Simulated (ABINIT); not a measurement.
# Quasiparticle gap of AlCl3 (C2/m) in ABINIT, part 3 of 3

Aim: the G0W0 gap of AlCl3 (C2/m) on PBEsol, step by step.

ABINIT 10.8.3; PBEsol and many-body steps on it, plane waves. Known limits of the many-body steps: not at the basis limit; coarse k mesh.

So far. Step 4 (Empty states on the mesh, 2×2×2 mesh, 261 bands): On this mesh the gap is 5.152 eV. Step 5 (Screening, 2×2×2 mesh, 239 bands, screening to 130.6 eV): Local fields lower ε∞ by 21 %. On a Γ-centred mesh this coarse the value itself is usually too large, while a short band sum pulls it down.

## 6. Self-energy, 2×2×2 mesh, 239 bands, screening to 130.6 eV

The self-energy is evaluated for the states that the input lists, and the levels follow from it, in one-shot runs by the linearised quasiparticle equation.

This step: G0W0 on PBEsol, plane waves, norm-conserving pseudopotentials.

run.abi

```
acell 3*1.0 Angstrom
rprim 
  2.957000000000 -5.117000000000 0.000000000000
  2.957000000000 5.117000000000 0.000000000000
  -1.925331082300 0.000000000000 5.838750227900
ntypat 2
znucl 13 17
natom 8
typat 1 1 2 2 2 2 2 2
xred 
  0.833800000000 0.166200000000 0.000000000000
  0.166200000000 0.833800000000 0.000000000000
  0.069510000000 0.426890000000 0.775200000000
  0.573110000000 0.930490000000 0.224800000000
  0.930490000000 0.573110000000 0.224800000000
  0.426890000000 0.069510000000 0.775200000000
  0.214700000000 0.214700000000 0.226300000000
  0.785300000000 0.785300000000 0.773700000000
pp_dirpath "pseudos"
pseudos "Al.upf, Cl.upf"
ecut 25
ngkpt 2 2 2
nshiftk 1
shiftk 0 0 0
kptopt 1
chksymbreak 0
istwfk *1
occopt 1
irdwfk 1
optdriver 4
nband 239
gwcalctyp 0
ecutsigx 25
symsigma 1
nkptgw 3
kptgw 
  0.5000000000 0.5000000000 0.0000000000
  0.5000000000 0.0000000000 0.5000000000
  0.0000000000 0.0000000000 0.0000000000
bdgw 
  23 26
  23 26
  23 26
ecuteps 4.8
irdscr 1
ppmodel 1
indata_prefix "in"
outdata_prefix "out"
tmpdata_prefix "tmp"
```

Command:

```console
$ OMP_NUM_THREADS=1 mpirun -n 8 abinit run.abi > log
```

Numbers of over 12 decimals in the logs are rounded to 6 here.

What it wrote:

```text
.Version 10.8.3 of ABINIT. v10.8.2 released Aug 2026.

 Symmetries : space group C2/m (# 12); Bravais mC (1-face-center monocl.)
[... echo of the input left out ...]
== DATASET  1 ==================================================================
-   mpi_nproc: 8, omp_nthreads: 1 (-1 if OMP is not activated)

--- !DatasetInfo
iteration_state: {dtset: 1, }
dimensions: {natom: 8, nkpt: 6, mband: 239, nsppol: 1, nspinor: 1, nspden: 1, mpw: 7136, }
cutoff_energies: {ecut:  25.0, pawecutdg:  -1.0, }
electrons: {nelect:   4.80000000E+01, charge:   0.00000000E+00, occopt:   1.00000000E+00, tsmear:   1.00000000E-02, }

 SIGMA: Calculation of the GW corrections

 Based on a program developped by R.W. Godby, V. Olevano, G. Onida, and L. Reining.
 Incorporated in ABINIT by V. Olevano, G.-M. Rignanese, and M. Torrent.
.Using double precision arithmetic ; gwpc =  8

[... cell and pseudopotentials left out ...]
--------------------------------------------------------------------------------

 ==== K-mesh for the wavefunctions ====
 Number of points in the irreducible wedge :     6
[... list of points left out ...]
 Together with  4 symmetry operations and time-reversal symmetry
 yields     8 points in the full Brillouin Zone.

 ==== Q-mesh for screening function ====
 Number of points in the irreducible wedge :     6
[... list of points left out ...]
 Together with  4 symmetry operations and time-reversal symmetry
 yields     8 points in the full Brillouin Zone.

 vcoul_init : cutoff-mode = AUXILIARY_FUNCTION
 q-points for optical limit:   1
     1)      0.000010    0.000020    0.000030
 setmesh: FFT mesh size selected  =    45x   45x   50
          total number of points  =       101250

 Number of electrons calculated from density =   48.0000; Expected =   48.0000
 average of density, n =  0.040256
 r_s =    1.8101
 omega_plasma =   19.3539 [eV]

 === KS Band Gaps ===
  >>>> For spin  1
   Minimum direct gap =   5.2294 [eV], located at k-point      :   0.5000  0.5000  0.0000
   Fundamental gap    =   5.1514 [eV], Top of valence bands at :   0.5000  0.5000  0.0000
                                       Bottom of conduction at :   0.5000  0.0000  0.5000
 SIGMA fundamental parameters:
 PLASMON POLE MODEL  1
 number of plane-waves for SigmaX                 7133
 number of plane-waves for SigmaC and W            607
 number of plane-waves for wavefunctions          7133
 number of bands                                   239
 number of independent spin polarizations            1
 number of spinorial components                      1
 number of k-points in IBZ                           6
 number of q-points in IBZ                           6
 number of symmetry operations                       4
 number of k-points in BZ                            8
 number of q-points in BZ                            8
 number of frequencies for dSigma/dE                 9
 frequency step for dSigma/dE [eV]                0.25
 number of omega for Sigma on real axis              0
 max omega for Sigma on real axis  [eV]           0.00
 zcut for avoiding poles [eV]                     0.10

 EPSILON^-1 parameters (SCR file):
 dimension of the eps^-1 matrix on file            607
 dimension of the eps^-1 matrix used               607
 number of plane-waves for wavefunctions          7133
 number of bands                                   239
 number of q-points in IBZ                           6
 number of frequencies                               2
 number of real frequencies                          1
 number of imag frequencies                          1

 matrix elements of self-energy operator (all in [eV])

 Perturbative Calculation

--- !SelfEnergy_ee
iteration_state: {dtset: 1, }
kpoint     : [   0.500,    0.500,    0.000, ]
spin       : 1
KS_gap     :    5.229
QP_gap     :    7.919
Delta_QP_KS:    2.690
data: !SigmaeeData |
     Band     E0 <VxcDFT>   SigX SigC(E0)      Z dSigC/dE  Sig(E)    E-E0       E
       23   0.539 -14.505 -18.603   2.386   0.806  -0.240 -15.886  -1.381  -0.842
       24   0.897 -14.768 -18.800   2.368   0.807  -0.240 -16.111  -1.343  -0.446
       25   6.126 -10.787  -6.132  -3.049   0.838  -0.193  -9.440   1.346   7.473
       26   6.995 -11.841  -6.774  -3.290   0.829  -0.206 -10.367   1.474   8.468

--- !SelfEnergy_ee
iteration_state: {dtset: 1, }
kpoint     : [   0.500,    0.000,    0.500, ]
spin       : 1
KS_gap     :    5.340
QP_gap     :    8.044
Delta_QP_KS:    2.704
data: !SigmaeeData |
     Band     E0 <VxcDFT>   SigX SigC(E0)      Z dSigC/dE  Sig(E)    E-E0       E
       23   0.539 -14.343 -18.529   2.441   0.806  -0.241 -15.749  -1.406  -0.866
       24   0.708 -14.606 -18.668   2.377   0.807  -0.239 -15.966  -1.360  -0.652
       25   6.048 -10.719  -6.073  -3.044   0.839  -0.192  -9.375   1.344   7.392
       26   6.937 -11.777  -6.718  -3.287   0.830  -0.205 -10.307   1.470   8.407

--- !SelfEnergy_ee
iteration_state: {dtset: 1, }
kpoint     : [   0.000,    0.000,    0.000, ]
spin       : 1
KS_gap     :    5.552
QP_gap     :    8.109
Delta_QP_KS:    2.557
data: !SigmaeeData |
     Band     E0 <VxcDFT>   SigX SigC(E0)      Z dSigC/dE  Sig(E)    E-E0       E
       23   0.676 -14.766 -18.689   2.289   0.808  -0.237 -16.086  -1.320  -0.644
       24   0.710 -14.700 -18.689   2.332   0.807  -0.239 -16.037  -1.337  -0.627
       25   6.262 -10.660  -5.908  -3.300   0.840  -0.191  -9.441   1.220   7.482
       26   6.389 -11.203  -6.350  -3.128   0.835  -0.198  -9.763   1.440   7.829

== END DATASET(S) ==============================================================
================================================================================

 -outvars: echo values of variables after computation  --------
           etotal      0.0000000000E+00
            nband         239
             nkpt           6
          spgroup          12
 [... the other variables as echoed above ...]

 Calculation completed.
```

The job ended after 41 s (8 MPI ranks of Arm Neoverse V2, shared host; peak memory 2.7 GiB; 5.3 min of CPU time).

This step gave:

```yaml
g0w0_gap_on_the_points_computed: 7.838 eV
starting_gap_on_the_mesh: 5.152 eV
k_of_the_valence_top: 0.5, 0.5, 0
k_of_the_conduction_bottom: 0.5, 0, 0.5
z_at_the_valence_top: 0.807
z_at_the_conduction_bottom: 0.839
least_direct_g0w0_gap_on_the_computed_points: 7.919 eV
```

The gap on the mesh goes from 5.15 eV to 7.84 eV, a correction of +2.69 eV.

Limits: finite bands, cutoff and mesh; coarse k mesh. v1 is the top filled band, c1 the lowest empty one. The levels before and after the correction (eV, zero at the valence-band top of each column):

```csv
,conduction bottom,valence top
Kohn-Sham,5.15,0.00
G0W0,7.84,0.00
```

```csv
,level,energy (eV)
Kohn-Sham,(0.5 0.5 0) v2,-0.358
Kohn-Sham,(0.5 0.5 0) v1,0.000
Kohn-Sham,(0.5 0.5 0) c1,5.229
Kohn-Sham,(0.5 0.5 0) c2,6.098
Kohn-Sham,(0.5 0 0.5) v2,-0.357
Kohn-Sham,(0.5 0 0.5) v1,-0.188
Kohn-Sham,(0.5 0 0.5) c1,5.152
Kohn-Sham,(0.5 0 0.5) c2,6.040
G0W0,(0.5 0.5 0) v2,-0.396
G0W0,(0.5 0.5 0) v1,0.000
G0W0,(0.5 0.5 0) c1,7.919
G0W0,(0.5 0.5 0) c2,8.914
G0W0,(0.5 0 0.5) v2,-0.420
G0W0,(0.5 0 0.5) v1,-0.206
G0W0,(0.5 0 0.5) c1,7.838
G0W0,(0.5 0 0.5) c2,8.853
```

## 7. Where the time went

Times are wall times on the hardware named with each run, good to a factor of about two.

```csv
step,time,share,memory (GiB)
ground state,49 s,13 %,0.81
bands along the symmetry lines,37 s,10 %,0.65
empty states on the mesh,2.4 min,39 %,0.76
screening,94 s,26 %,2.7
self-energy,41 s,11 %,2.7
```

## 8. Outcome

- PBEsol gap: 5.15 eV, indirect
- G0W0 gap on the mesh: 7.84 eV
- GW settings: 2×2×2 mesh, 239 bands, screening to 130.6 eV, Godby-Needs plasmon pole
- known limits: not at the basis limit; coarse k mesh

What this shows: G0W0 moves the gap on the mesh from 5.15 eV to 7.84 eV (+2.69 eV), with Z of 0.81 and 0.84 at the edges. Local fields lower the RPA ε∞ on this mesh from 3.67 to 2.91; a Γ-centred mesh this coarse tends to raise both, most where the direct gap is narrow, while a short band sum lowers them. Only 3 of the mesh's irreducible points were corrected, so a valley elsewhere could overtake. The dearest step here is «empty states on the mesh». Bands and cutoff are finite, so the gap is not at the basis limit. The miss can reach some tenths of an eV and take either sign; the mesh is an error of its own. In the G0W0 run levels were corrected at 3 k points alone, so a gap called «on the mesh» is the least over those, and an edge elsewhere would be missed. The 2×2×2 mesh is coarse for this cell, which bears on the long-range parts of exchange and screening.

[Paths, hosts, dates, memory and timing lines, banners, echoed tables and standing remarks are left out of the program output.]

[Logs are printed without paths, hosts, clocks, repeated set-up lines and the standing remarks that a program may print on its own settings, such as how far it seeks lower states.]

[Runs of the session that timed out or met a known fault of the program may be left out.]

[Hosts, paths, dates, database ids (printed as entryN), source tags and the programs' standing remarks are cut or masked in the printed files.]

[G0W0 gaps are taken among the corrected bands and points alone; a level outside them can change the order at an edge.]

[Where the unnamed code stands beside ABINIT at settings called matched, ABINIT's density can come from a denser mesh and the files from another edition; pairs whose starting gaps differed by over 0.03 eV were left out, so agreement reads better than it is.]
